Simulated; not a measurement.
# The vacancy V_Cs in CsHgF3 (Pm-3m) at charge −1, part 2 of 2

Wanted: the geometry of V_Cs at charge −1 in CsHgF3 (Pm-3m), and the states that it brings. We take a cell of 40 host atoms with 1 Cs taken out.

Plane-wave PAW DFT, PBEsol; relaxation and single points of a defect supercell at fixed charge in a uniform background.

So far: Starting point; Geometry, PBEsol.

**3. Levels and charges at this geometry**

Level of this step: plane-wave PAW DFT, PBEsol; single point of a charged defect supercell on the structure relaxed with PBEsol.

The relaxed structure is kept and the sampling changed to a 2×2×2 shifted mesh. This run also reports how far each state near the gap is spread.

The sampling is now a 2×2×2 shifted mesh.

qm1.point/input.yaml

```yaml
crystal:
  checkpoint: "../qm1.relax.run"
  host: checkpoint
total_charge: -1
basis:
  ecutwfc: 420
  xc_grid: 2
hamiltonian:
  xc: pbesol
kpoints:
  mp_grid: { grid: [2, 2, 2], shift: [0.5, 0.5, 0.5] }
scf:
  occupations: { method: fermi_dirac, width: 0.01 }
  max_iter: 60
output:
  forces: true
  eigenvalues: true
  charged_corrections:
    epsilon: 3.33
    static_epsilon: 15.26
    defect_position: [0.5, 0.5, 0.5]
  eigenstates: { localisation: true }
  populations: true
  band_densities: [{ bands: [v1, v1] }, { bands: [c1, c1] }]
  write_density: true
  write_potential: true
  volumetric_format: npy
checkpoint:
  read: "../qm1.relax.run"
  write: "../qm1.point.run"
  compress: false
  write_wavefunctions: false
  write_every: 100000
```

On the command line:

```console
> dft run input.yaml --threads 4 --pin off --max-ram 6594MiB --backend cpu --events-out ev --progress --plain --runs-dir out
```

Numbers of over 12 decimals in the logs are rounded to 6 here.

Output:

```text
[...]
crystal.checkpoint: the structure is that of <dir>, a `relax` run, at its step 13: its result, under pbesol at a charge of -1 e; 39 atoms read, 0 with a starting moment; crystal.structure_sha256 for this input is
[...]
Crystal: 39 atoms, lattice volume = 764.283 Å³
Basis set: ecut = 420 eV, 14939 PW (Γ), exchange–correlation on 128×128×128 points (8 copies of the dense FFT grid, shifted against one another)
Bands: 236, of which v1, the nominal top of the filled ones, is band 196 counted from 1 (195 counted from 0)
Symmetry: 1 space group operations
[...]
k-points: 4 of 8 (time reversal used)
[...]
Stability of the state it starts from, as read at its close in the unpolarized treatment: not read negative (Ritz values of 1 − χ₀K, real part plus size of imaginary part, from 1.1 to 1.6, by its mixing steps under no symmetry)
[...]
iter 1 solved again at ethr=1.81e-5 eV; its pass at ethr=3.10e-3 eV (dr2=7.09e-2 eV) is discarded
[...]
SCF iter   9: F=-167658.071186 eV  HF=-167658.071186 eV  |F-HF|=2.48e-8  |Δ(HF+E_count)|=   3.20e-8  Δρ=1.69e-6  dr2=3.17e-8  ethr=2.55e-11  ⟨swp⟩=10.8  Hψ=7067  notcnv=0
SCF 1 converged in 9 iterations: F = -167658.071186 eV  dr2 = 3.17e-8
[...]
WARN: The input density's exchange-correlation potential varies sharply where the density is thin. Do not read a vacuum level from v_tot or v_xc, or from such a field of the output density. [...]
SCF converged after 9 iterations
Free energy (F): -167658.071186 eV
[...]
Internal energy: -167658.071186 eV  (E = F + TS)
E sigma→0 (E₀):  -167658.071186 eV
Fermi energy:    5.675649 eV
[...]
--- Forces (eV/Å), atoms counted from 1 ---
  atom   1  Cs    -0.00845208     0.02041134    -0.02991480
  atom   2  Hg     0.04144874     0.03884960     0.04315054
  [... 6 atoms left out ...]
  atom   9  F     -0.03267557    -0.02411290    -0.08011248
  [... 5 atoms left out ...]
  atom  15  F     -0.02039658     0.01050888    -0.01967911
  [... 3 atoms left out ...]
  atom  19  F     -0.02445167     0.02273378    -0.00213536
  [... 3 atoms left out ...]
  atom  23  F      0.08249772    -0.02834372    -0.02985041
  [... 4 atoms left out ...]
  atom  28  F     -0.28034726    -0.03926816     0.04254300
  atom  29  F      0.03545106    -0.02981804     0.02060804
  [... 3 atoms left out ...]
  atom  33  F     -0.06009107     0.02093597    -0.02101191
  [... 1 atom left out ...]
  atom  35  F      0.02116081     0.05249337    -0.02146641
  [... 1 atom left out ...]
  atom  37  F      0.15117410     0.03271013     0.03453066
  atom  38  F      0.02371029     0.02177032    -0.08289175
  [... 1 atom left out ...]
  max |Σ_I F_I| component: 2.20e-5 eV/Å
--- Charged-cell corrections in eV (Makov–Payne, q = -1.000 e, ε = 3.330 of the electrons, 15.260 with the ions) ---
[...]
E_corr1          = +0.670962  (monopole, q²α_M/2εL)
  F Makov-Payne    = n/a  (the rows are of the electrons' constant alone; dft place-levels tells what screens the charge)
[...]
--- Band table (eV) ---
[...]
[... further k-points left out ...]
--- Löwdin populations: 39 sites ---
  site symbol       q [e]
     0     Cs      8.1864
     1     Hg     18.5775
  [... 6 atoms left out ...]
     8      F      7.6777
  [... 5 atoms left out ...]
    14      F      7.6841
  [... 3 atoms left out ...]
    18      F      7.6812
  [... 3 atoms left out ...]
    22      F      7.6732
  [... 4 atoms left out ...]
    27      F      7.6531
    28      F      7.6737
  [... 3 atoms left out ...]
    32      F      7.6810
  [... 1 atom left out ...]
    34      F      7.6843
  [... 1 atom left out ...]
    36      F      7.6662
    37      F      7.6830
  [... 1 atom left out ...]
  spilling = 0.004675 (of n_electrons = 392.000000)
--- Band densities, each state counted as filled ---
  window                                       electrons  max residual (eV)  cut levels
  bands: [v1, v1]                               2.000000             2.6e-9           0
  bands: [c1, c1]                               2.000000             3.3e-5           0
```

It took 52 s on 4 threads of Arm Neoverse V2, shared host; peak memory 3.3 GiB; 3.4 min of CPU time.

Under PBEsol at a 2×2×2 shifted mesh the largest force component on this structure is 0.30 eV/Å, so it isn't at rest in these settings.

From eigenstates.tsv, first k-point; energies on the run's zero. The participation number counts the atoms that a state is spread over, of 39; bands count from 0.

```tsv
spin	band	energy (eV)	occupation	participation	largest share on	share
both	190	3.599	2.00	23.0	Hg17	0.09
both	191	4.484	2.00	21.8	Hg27	0.10
both	192	4.653	2.00	13.5	Hg12	0.12
both	193	4.676	2.00	12.9	Hg22	0.14
both	194	4.699	2.00	11.1	Hg36	0.17
both	195	4.737	2.00	18.6	Hg2	0.09
both	196	6.617	0.00	26.0	Hg7	0.06
both	197	7.969	0.00	15.7	Hg7	0.16
both	198	8.017	0.00	17.5	Hg22	0.14
both	199	8.045	0.00	17.6	Hg36	0.12
both	200	8.823	0.00	18.3	Hg32	0.12
```

Under PBEsol at the first k-point of a 2×2×2 shifted mesh, the highest filled state is spread over 19 of 39 atoms, and the lowest empty one, 1.88 eV above it, is spread over 26 of 39 atoms.

Löwdin populations of the atoms near the centre, and their excess over far atoms of the same element, which can also hold differences between inequivalent host sites (the log counts sites from 0):

```tsv
atom	distance from the centre (Å)	electrons	excess
F28	3.33	7.653	-0.025
F37	3.35	7.666	-0.012
F23	3.38	7.673	-0.005
F33	3.38	7.681	0.003
F19	3.39	7.681	0.003
F15	3.40	7.684	0.006
F35	3.40	7.684	0.006
F38	3.40	7.683	0.005
```

Smooth density of the highest filled band in the ac plane at fractional y = 0.500, through the centre, with atoms of Cs and F within 0.45 Å of it.

Ten steps, logarithmic in the rise over the least value, from '_' (-0.08 × 1e-2 Å⁻³) to '@' (7.34 × 1e-2 Å⁻³), each cell a mean:
```
............____....................................
....................................................
....................................................
..........::::::........................::..........
........::++##==....................::--==--........
__......--##@@++::......__..........::++**--........
........::==++--....................::----::........
..........::::......................................
....................................................
....................................................
....................................................
....................................................
....................................................
....................................................
....................................................
....................................................
..........::--::......................::::..........
__......::==##==::..................::==++::........
__......::==##==::..................::==++::........
..........::::::......................::::..........
....................................................
....................................................
....................................................
............____......................__............
```
Columns run along a (9.1 Å), rows up along c (9.1 Å). Atoms in or near the plane, at fractional coordinates: Cs at (0.00, 0.00), F at (0.24, 0.24), Cs at (0.00, 0.50), F at (0.23, 0.76), Cs at (0.50, 0.01), F at (0.76, 0.24), F at (0.76, 0.76).

Smooth density of the lowest empty band in the ac plane at fractional y = 0.500, through the centre, with atoms of Cs and F within 0.45 Å of it.

Ten steps, logarithmic in the rise over the least value, from '0' (0.01 × 1e-2 Å⁻³) to '9' (2.99 × 1e-2 Å⁻³), each cell a mean:
```
23200000001332320001100133
32100111100122200011110013
10001100110000000111110000
00010111011000011001101000
01111465101111111036530110
01112798301100110058840110
01101686101111111047730110
00110121011111111002200110
00000000111110111100001000
21001111111000011111110001
33100111110000001111110023
13200011100000000111100132
23200111110000000111100122
32100111111000001111110013
10001101111100011110010001
00000000011111111000000000
00100465101111111036620010
00102798301111110069950010
01101698301111110058840010
00000243001000010024310000
00000000000000000000000000
22000111100122100011100012
33200111001233320000100123
13300000001321320000000132
```
Columns run along a (9.1 Å), rows up along c (9.1 Å). Atoms in or near the plane, at fractional coordinates: Cs at (0.00, 0.00), F at (0.24, 0.24), Cs at (0.00, 0.50), F at (0.23, 0.76), Cs at (0.50, 0.01), F at (0.76, 0.24), F at (0.76, 0.76).

Valence density in the ac plane at fractional y = 0.500, through the centre, with atoms of Cs and F within 0.45 Å of it. It is the smooth field of the valence electrons, not physical close to the nuclei.

Ten steps, logarithmic in the rise over the least value, from '0' (0 e/Å³) to '9' (11 e/Å³), each cell a mean:
```
34431000024543443100002454
54421000013455432100001345
33211111011233321011111123
11112454210111110134532111
00025887310000000258863100
00025998410000000369974100
00024786310000000257863100
10012443100000000124431000
22111111000000000001111122
44310000000000000000001234
45431000000000000000001344
14531000000000000000002453
34431000000000000000002454
55421000000000000000001345
43210000000000000000001234
21111222100000000012221112
00013565310000000146652100
00025898410000000269973100
00025898520000001369973100
11113676310111100246752111
32211232111233221122321123
44321110012444432100001244
45431000024544543100002354
14531000024531443100002453
```
Columns run along a (9.1 Å), rows up along c (9.1 Å). Atoms in or near the plane, at fractional coordinates: Cs at (0.00, 0.00), F at (0.24, 0.24), Cs at (0.00, 0.50), F at (0.23, 0.76), Cs at (0.50, 0.01), F at (0.76, 0.24), F at (0.76, 0.76).

From the caveats of place-levels on the PBEsol run of this state at a 2×2×2 shifted mesh, each cut to its opening words:

- charge −1: how wide its charge is, is not read beside other atoms or cores, and a band state would take no correction
- charge −1: its alignment with the host at atomic sites is doubtful: the mean over the far sites moves by -0.2369 eV from their farther parts to their nearer, more than [...]
- charge −1: the host's ions (past the first shell or, of a walk that freed a part, those that it held) aren't shown at rest: they stand up to 0.227 Å off their sites, 0.76 [...]

**4. Summary of results**

```
charge                                                                 : −1
total moment                                                           : none, the run has no spin polarisation
energy gained in the first finished relaxation of this state as set up : 1.18 eV, from the randomly displaced start
largest displacement from the ideal sites                              : 0.23 Å
atoms nearest to the centre                                            : F 3.33, F 3.35, F 3.38, F 3.38, F 3.39, F 3.40, F 3.40, F 3.40, F 3.40, F 3.41, F 3.41, F 3.42 Å
correction by place-levels, image charge and alignment (PBEsol)        : 0.72 eV
highest filled state at the first k-point                              : spread over 19 of 39 atoms
lowest empty state at the first k-point                                : 1.88 eV above it, spread over 26 of 39 atoms
```

At charge −1 the cell relaxes by 1.18 eV from its start (a figure that depends in part on that start) in its first finished relaxation; after the last one (PBEsol) atoms stand up to 0.23 Å from the ideal sites; at the first k-point the highest filled state is spread over 19 of 39 atoms and the lowest empty one lies 1.88 eV above it. place-levels (PBEsol) holds charge −1 at 0 μB, and puts (0/−1) at 0.00 eV (with band filling) above the valence top, with a gap of 0.53 eV. The energy fell by 1.179 eV from the randomly displaced start; against the sites as typed, F8 ends farthest off, by 0.23 Å, once the mean shift is taken out. Keep in mind: PBEsol makes the gap too small and tends to spread out bound carriers; spin–orbit coupling, which can matter with heavy atoms, is left out; force components of up to 0.30 eV/Å remain in a run at the final settings.

[Logs are printed without paths, hosts, clocks, repeated set-up lines and the standing remarks that a program may print on its own settings, such as how far it seeks lower states.]

[Hosts, paths, dates, database ids (printed as entryN), source tags and the programs' standing remarks are cut or masked in the printed files.]

[A defect's name tells the site on which it was built; relaxed atoms can leave that site.]

[For some hosts the program warned that the k-mesh of the response run may be too coarse for force constants and the static dielectric constant; such warnings are not shown here.]
